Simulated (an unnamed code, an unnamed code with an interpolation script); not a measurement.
## G0W0 band structure of TlGaTe2 (I4/mcm)

Aim: the G0W0 bands of TlGaTe2 (I4/mcm) along the symmetry lines, with the gap off the mesh.

Calculated with the unnamed code; LDA, Wannier functions and G0W0, plane waves, PAW.

Report form: the programs' logs are mostly left out.

## Step 1: The starting structure

It takes space group I4/mcm (No. 140, tetragonal). Conventional cell: a = 8.429 Å, b = 8.429 Å, c = 6.865 Å, α = 90.00°, β = 90.00°, γ = 90.00°. Nearest to Tl lie 2 Tl at 3.43 Å and 8 Te at 3.57 Å. Ga has 4 Te at 2.66 Å nearest. Nearest to Te lie 2 Ga at 2.66 Å and 4 Tl at 3.57 Å. Farther neighbours and most contacts between anions are not listed.

The cell and positions come from the Crystallography Open Database and are kept as given unless a step says otherwise. Spin-orbit coupling is left out unless a step names it.

## Step 2: LDA bands

The cheap functional maps the bands first; the places of the edges decide which points the dearer methods must see.

This step: DFT, LDA, plane waves, PAW; PAW set soft_1.

input.yaml

```yaml
crystal:
  lattice:
    - [-4.2145, 4.2145, 3.4325]
    - [4.2145, -4.2145, 3.4325]
    - [4.2145, 4.2145, -3.4325]
  atoms:
    - { symbol: Tl, position: [0.25, 0.25, 0.0] }
    - { symbol: Tl, position: [0.75, 0.75, 0.0] }
    - { symbol: Ga, position: [0.75, 0.25, 0.5] }
    - { symbol: Ga, position: [0.25, 0.75, 0.5] }
    - { symbol: Te, position: [0.67, 0.17, 0.84] }
    - { symbol: Te, position: [0.17, 0.33, 0.5] }
    - { symbol: Te, position: [0.33, 0.83, 0.16] }
    - { symbol: Te, position: [0.83, 0.67, 0.5] }
kpoints:
  mp_grid: { grid: [4, 4, 4] }
  band_path:
    path:
      - [[0.0, 0.0, 0.0], [0.0, 0.0, 0.5], [-0.5, 0.5, 0.5], [0.0, 0.0, 0.0], [0.41583225, 0.41583225, -0.41583225]]
      - [[-0.41583225, 0.58416775, 0.41583225], [-0.5, 0.5, 0.5]]
      - [[0.0, 0.0, 0.5], [0.25, 0.25, 0.25], [0.0, 0.5, 0.0], [0.0, 0.0, 0.0]]
    npoints: 10
hamiltonian:
  xc: lda
  pseudopotentials: { kind: paw, paw: { folder: soft_1 }, xc_functional: pbe }
scf:
  occupations: { method: fermi_dirac, width: 0.02 }
  n_extra_bands: 129
output:
  eigenvalues: true
  forces: true
  stress: true
  fatbands: true
  write_density: true
  write_potential: true
  elf: true
  volumetric_format: npy
```

Run with:

```bash
$ dft run input.yaml --threads 2 --pin off --max-ram 92160MiB --backend cuda --events-out ev --progress --plain --runs-dir out --devices 1 --max-vram 13GiB
```

Wall time 18 s (1 × NVIDIA H100 80GB HBM3 (shared by 6 runs) with 2 threads of AMD EPYC 7R13 (Zen 3), shared host); peak memory 1.2 GiB; 17 s of CPU time.

This step gave:

| Item | Value |
| --- | --- |
| pressure | -2.166 GPa |
| filled bands | 58 |
| gap | 0.2279 eV |
| valence top at | M |
| conduction bottom at | k = (0.125, 0.125, 0.375) |
| least direct gap | 0.3439 eV |

The gap is indirect, with the least direct gap 0.12 eV higher.

The electronic bands at the labelled points (eV, zero at the top of the highest nominally filled band):

| point | band 55 | band 56 | band 57 | band 58 | band 59 | band 60 | band 61 | band 62 |
| --- | --- | --- | --- | --- | --- | --- | --- | --- |
| Γ | -1.01 | -1.01 | -0.81 | -0.65 | 2.27 | 2.77 | 2.92 | 3.13 |
| halfway | -1.67 | -0.86 | -0.72 | -0.41 | 1.65 | 1.69 | 2.08 | 3.06 |
| X | -1.60 | -0.86 | -0.84 | -0.83 | 1.04 | 1.25 | 1.91 | 2.10 |
| halfway | -1.43 | -1.23 | -0.94 | -0.39 | 0.58 | 0.87 | 2.32 | 2.41 |
| M | -1.42 | -1.42 | -0.45 | 0.00 | 0.37 | 1.30 | 2.72 | 2.75 |
| halfway | -1.50 | -1.25 | -1.01 | -0.58 | 1.04 | 1.48 | 2.14 | 2.96 |
| Γ | -1.01 | -1.01 | -0.81 | -0.65 | 2.27 | 2.77 | 2.92 | 3.13 |
| halfway | -1.09 | -1.09 | -0.82 | -0.68 | 1.17 | 2.46 | 2.55 | 2.55 |
| Z | -1.28 | -1.28 | -0.48 | -0.02 | 0.36 | 1.76 | 1.93 | 1.96 |
| jump to Z0 | -1.28 | -1.28 | -0.48 | -0.02 | 0.36 | 1.76 | 1.93 | 1.96 |
| halfway | -1.40 | -1.40 | -0.46 | 0.00 | 0.34 | 1.43 | 2.35 | 2.35 |
| M | -1.42 | -1.42 | -0.45 | 0.00 | 0.37 | 1.30 | 2.72 | 2.75 |
| jump to X | -1.60 | -0.86 | -0.84 | -0.83 | 1.04 | 1.25 | 1.91 | 2.10 |
| halfway | -1.44 | -1.32 | -0.72 | -0.52 | 0.23 | 1.89 | 2.06 | 2.75 |
| P | -1.35 | -1.35 | -0.87 | -0.87 | 1.18 | 1.18 | 3.26 | 3.26 |
| halfway | -1.44 | -1.44 | -0.96 | -0.96 | 1.28 | 1.28 | 3.05 | 3.05 |
| N | -1.15 | -1.15 | -0.95 | -0.95 | 1.32 | 1.32 | 2.67 | 2.67 |
| halfway | -1.50 | -1.17 | -1.15 | -0.58 | 1.53 | 2.41 | 2.57 | 2.80 |
| Γ | -1.01 | -1.01 | -0.81 | -0.65 | 2.27 | 2.77 | 2.92 | 3.13 |

ELF in the ac plane of the conventional cell at fractional y = 0.000, with atoms of Tl and Ga within 0.2 Å of it. It is the smooth field of the valence electrons, not physical close to the nuclei.

Ten even steps from '_' (0.05) to '@' (0.59), each cell a mean:
```
::::....::**@@@@%%##++--::==**%%@@@@##==....::::
**++==::..--##%%%%##++==--==**%%%%##++::..--++**
++****--....--++****==------++****==::..::++**++
__--**++::__..--====--____..======::__..==**++..
....****::____::====::______--==--..__..==**--__
__--**++::__..--====--____..======..__..==**++..
++****==....--++**++==------++****==::..::++**++
**++==::..--**%%%%##++==--==**%%%%##++::..--++**
--::....::**@@@@%%##++----==**%%@@@@##--....::::
....____::**@@@@%%##==::::--**%%@@@@%%==..__....
====::....++%%@@%%##++==--==**%%@@%%**--..::--==
****++--..::++######++==--==**####**==..::==****
::++**==..__::==++++--::..--==++++--....--****--
__..**++::____::====::____..--==--..__..==**==__
__..**++::____::====::______--==--..__..==**==__
::==**==::..::==++++--::..::==++++--....--****--
****++--..::++####**====--==++####**--..::==****
====::....++%%@@%%##++----==**%%@@%%**--..::--==
....____::**@@@@%%##==::::--**%%@@@@%%==..__....
```
Columns run along a (8.4 Å), rows up along c (6.9 Å), edges of the conventional cell, whose origin can differ from the input's. Atoms in or near the plane, at fractional coordinates: Tl at (0.00, 0.75), Tl at (0.00, 0.25), Ga at (0.50, 0.25), Ga at (0.50, 0.75).

Valence density in the ac plane of the conventional cell at fractional y = 0.000, with atoms of Tl and Ga within 0.2 Å of it. It is the smooth field of the valence electrons, not physical close to the nuclei.

Values in e/Å³, 10 rows by 16 columns, each cell a mean:
```
 0  0  0  0  0  0  0  0  0  0  0  0  0  0  0  0
 3  1  0  0  0  0  0  2  4  1  0  0  0  0  1  2
 5  2  0  0  0  0  1 12 22  1  0  0  0  0  1  5
 2  1  0  0  0  0  0  1  1  0  0  0  0  0  0  2
 0  0  0  0  0  0  0  0  0  0  0  0  0  0  0  0
 0  0  0  0  0  0  0  0  0  0  0  0  0  0  0  0
 3  1  0  0  0  0  0  2  4  1  0  0  0  0  1  2
 5  2  0  0  0  0  1 12 22  1  0  0  0  0  1  5
 2  1  0  0  0  0  0  1  1  0  0  0  0  0  0  2
 0  0  0  0  0  0  0  0  0  0  0  0  0  0  0  0
```
Columns run along a (8.4 Å), rows up along c (6.9 Å), edges of the conventional cell, whose origin can differ from the input's. Atoms in or near the plane, at fractional coordinates: Tl at (0.00, 0.75), Tl at (0.00, 0.25), Ga at (0.50, 0.25), Ga at (0.50, 0.75).

## Step 3: Wannier functions (Ga:4s Ga:4p Te:5p Tl:6s Tl:6p) on 8×8×8

Localised functions give a small Hamiltonian that interpolates between mesh points at no cost.

This step: maximally localised Wannier functions, LDA, plane waves, PAW; PAW set soft_1.

input.yaml, the sections that differ from step 2:

```yaml
kpoints:
  mp_grid: { grid: [4, 4, 4] }
scf:
  occupations: { method: fixed }
  n_extra_bands: 129
output:
  wannier:
    kmesh: [8, 8, 8]
    projections:
      - { species: Ga, l: s, shell: 4 }
      - { species: Ga, l: p, shell: 4 }
      - { species: Te, l: p, shell: 5 }
      - { species: Tl, l: s, shell: 6 }
      - { species: Tl, l: p, shell: 6 }
    minimise: true
    write_hr: true
    seedname: w
    conv_tol: 1.0e-06
    max_iter: 20000
    stability_check: false
    disentanglement:
      window: [0.69, 16.18]
      frozen_window: [0.69, 11.12]
      conv_tol: 1.0e-08
# crystal, hamiltonian: as in step 2
```

Run time: 70 s. Hardware: 1 × NVIDIA H100 80GB HBM3 (shared by 6 runs) with 2 threads; peak memory 4.5 GiB.

w.win, one line in 2:

```text
! dft wannier90 interface
! states of the run's bands (counted from 1): 1-78
num_wann  = 28
conv_tol = 1e-6
dis_win_min = 0.69
dis_froz_min = 0.69
dis_num_iter = 10000
guiding_centres = true

Ang
                   4.2145                  -4.2145                   3.4325
end unit_cell_cart
begin atoms_frac
Tl                      0.75                     0.75                      0.0
Ga                      0.25                     0.75                      0.5
Te                      0.17                     0.33                      0.5
Te                      0.83                     0.67                      0.5
```

This step gave:

- gauge-invariant spread: 88.75 Å²
- diagonal spread: 0.04523 Å²
- off-diagonal spread: 18.43 Å²
- total spread: 107.2 Å²
- least projectability: 0.2193
- localisation steps: 47
- disentanglement steps: 118
- r.m.s. interpolation error: 6.84e-4 eV
- r.m.s. error near the gap: 8.86e-4 eV

Near the gap the model misses directly solved bands by 0.9 meV r.m.s. and by 7 meV at most in the window tested. This tests the starting bands, not the corrections carried with them.

Wannier functions, by row:

```csv
function,x (Å),y (Å),z (Å),spread (Å²),nearest atom,distance (Å)
1,0,4.214,1.716,2.965,Ga3,0
2,4.214,0,1.716,2.965,Ga4,0
3,0,4.215,1.716,5.623,Ga3,0
4,0,4.215,1.716,4.781,Ga3,0
5,0,4.215,1.716,4.781,Ga3,0
6,4.214,0,1.716,5.623,Ga4,0
7,4.215,0,1.716,4.781,Ga4,0
8,4.215,0,1.716,4.781,Ga4,0
9,1.501,5.716,0,2.95,Te5,0.096
10,1.551,5.709,0,2.98,Te5,0.133
11,1.495,5.765,0,2.98,Te5,0.133
12,2.713,1.501,0,2.95,Te6,0.096
13,2.664,1.495,0,2.98,Te6,0.133
14,2.72,1.551,0,2.98,Te6,0.133
15,2.713,-1.501,3.432,2.95,Te7,0.096
16,2.664,-1.495,3.433,2.98,Te7,0.133
17,2.72,-1.551,3.433,2.98,Te7,0.133
18,1.501,2.713,3.432,2.95,Te8,0.096
19,1.551,2.72,3.433,2.98,Te8,0.133
20,1.495,2.664,3.432,2.98,Te8,0.133
21,0,0,1.716,2.22,Tl1,0
22,0,0,5.149,2.22,Tl2,0
23,0,0,1.716,5.864,Tl1,0
24,0,0,1.716,4.779,Tl1,0
25,0,0,1.716,4.779,Tl1,0
26,0,0,5.149,5.864,Tl2,0
27,0,0,5.149,4.779,Tl2,0
28,0,0,5.149,4.779,Tl2,0
```

Frozen up to 3.23 eV; above it the model need not follow the bands. The electronic bands at the labelled points (eV, zero at the valence-band top):

```
     point  band 55  band 56  band 57  band 58  band 59  band 60  band 61  band 62
         Γ    -1.01    -1.01    -0.81    -0.65     2.27     2.77     2.92     3.13
   halfway    -1.67    -0.86    -0.72    -0.41     1.65     1.69     2.08     3.06
         X    -1.60    -0.86    -0.84    -0.83     1.04     1.25     1.91     2.10
   halfway    -1.43    -1.23    -0.94    -0.39     0.58     0.87     2.32     2.41
         M    -1.42    -1.42    -0.45     0.00     0.37     1.30     2.72     2.75
   halfway    -1.50    -1.25    -1.01    -0.58     1.04     1.48     2.14     2.96
         Γ    -1.01    -1.01    -0.81    -0.65     2.27     2.77     2.92     3.13
   halfway    -1.09    -1.09    -0.82    -0.68     1.17     2.46     2.55     2.55
         Z    -1.28    -1.28    -0.48    -0.02     0.36     1.76     1.93     1.97
jump to Z0    -1.28    -1.28    -0.48    -0.02     0.36     1.76     1.93     1.97
   halfway    -1.40    -1.40    -0.46     0.00     0.34     1.43     2.35     2.35
         M    -1.42    -1.42    -0.45     0.00     0.37     1.30     2.72     2.75
 jump to X    -1.60    -0.86    -0.84    -0.83     1.04     1.25     1.91     2.10
   halfway    -1.44    -1.32    -0.72    -0.52     0.23     1.89     2.06     2.75
         P    -1.35    -1.35    -0.87    -0.87     1.18     1.18     3.27     3.27
   halfway    -1.44    -1.44    -0.96    -0.96     1.28     1.28     3.05     3.05
         N    -1.15    -1.15    -0.95    -0.95     1.32     1.32     2.67     2.67
   halfway    -1.50    -1.17    -1.15    -0.58     1.53     2.41     2.57     2.80
         Γ    -1.01    -1.01    -0.81    -0.65     2.27     2.77     2.92     3.13
```

The same for Kohn-Sham, solved directly:

```csv
point,band 55,band 56,band 57,band 58,band 59,band 60,band 61,band 62
Γ,-1.01,-1.01,-0.81,-0.65,2.27,2.77,2.92,3.13
X,-1.60,-0.86,-0.84,-0.83,1.04,1.25,1.91,2.10
M,-1.42,-1.42,-0.45,0.00,0.37,1.30,2.72,2.75
Γ,-1.01,-1.01,-0.81,-0.65,2.27,2.77,2.92,3.13
Z,-1.28,-1.28,-0.48,-0.02,0.36,1.76,1.93,1.96
Z0,-1.28,-1.28,-0.48,-0.02,0.36,1.76,1.93,1.96
M,-1.42,-1.42,-0.45,0.00,0.37,1.30,2.72,2.75
X,-1.60,-0.86,-0.84,-0.83,1.04,1.25,1.91,2.10
P,-1.35,-1.35,-0.87,-0.87,1.18,1.18,3.26,3.26
N,-1.15,-1.15,-0.95,-0.95,1.32,1.32,2.67,2.67
Γ,-1.01,-1.01,-0.81,-0.65,2.27,2.77,2.92,3.13
```

## Step 4: G0W0 at every point of the mesh: 4×4×4 mesh, 1017 empty bands, screening to 150 eV, PAW set soft_1 files

Now the one-shot GW correction: screening in the RPA, then the self-energy of the levels asked for.

This step: G0W0 on LDA, plane waves, PAW; PAW set soft_1.

input.yaml, the sections that differ from step 3:

```yaml
scf:
  occupations: { method: fixed }
gw:
  n_empty_bands: 1017
  ecut_chi: 150.0
  qp_bands: [v14, c7]
  screening: { model: contour_deformation }
# crystal, kpoints, hamiltonian: as in step 3
# output: removed
```

The job ended after 6.3 min (1 × NVIDIA H100 80GB HBM3 (shared by 6 runs) with 2 threads; peak memory 3.4 GiB; 11 min of CPU time).

Numbers from this step:

| Quantity | Value |
| --- | --- |
| bands summed | 1075 |
| RPA ε∞ on this mesh (eigenvalues) | 14.73, 14.73, 14.77 |
| plane waves in the screening matrix | 1003 |
| q-points in the mesh | 64 |
| G0W0 gap on the mesh | 0.9579 eV |
| k of the valence top | -0.5, -0.5, -0.5 |
| k of the conduction bottom | -0.5, -0.5, -0.5 |
| starting gap on the mesh | 0.3680 eV |
| Z at the valence top | 0.7569 |
| Z at the conduction bottom | 0.7809 |
| least direct G0W0 gap on the computed points | 0.9579 eV |

The gap on the mesh goes from 0.37 eV to 0.96 eV, a correction of +0.59 eV. Between the two edge states, bare exchange in place of the xc potential would open the gap by 4.33 eV, and correlation takes back 3.74 eV. The start differs from the 0.23 eV found before because this mesh misses an edge.

## Step 5: Interpolating the corrections

A script adds the corrections, carried to the Wannier functions and back, to the LDA levels, along the path and on a 9×9×9 mesh.

| Item | Value |
| --- | --- |
| G0W0 gap over the zone | 0.685 eV |
| valence top at | Z |
| starting gap over the zone | 0.227 eV |
| least direct G0W0 gap | 0.8597 eV |
| G0W0 gap on the mesh | 0.9579 eV |
| valence width, start | 7.056 eV |
| valence width, G0W0 | 7.234 eV |
| gap by a rigid shift | 0.8169 eV |

[end of part 1 of 2]

[Paths, hosts, dates, memory and timing lines, banners, echoed tables and standing remarks are left out of the program output.]

[Logs are printed without paths, hosts, clocks, repeated set-up lines and the standing remarks that a program may print on its own settings, such as how far it seeks lower states.]

[Runs of the session that timed out or met a known fault of the program may be left out.]

[Hosts, paths, dates, database ids (printed as entryN), source tags and the programs' standing remarks are cut or masked in the printed files.]
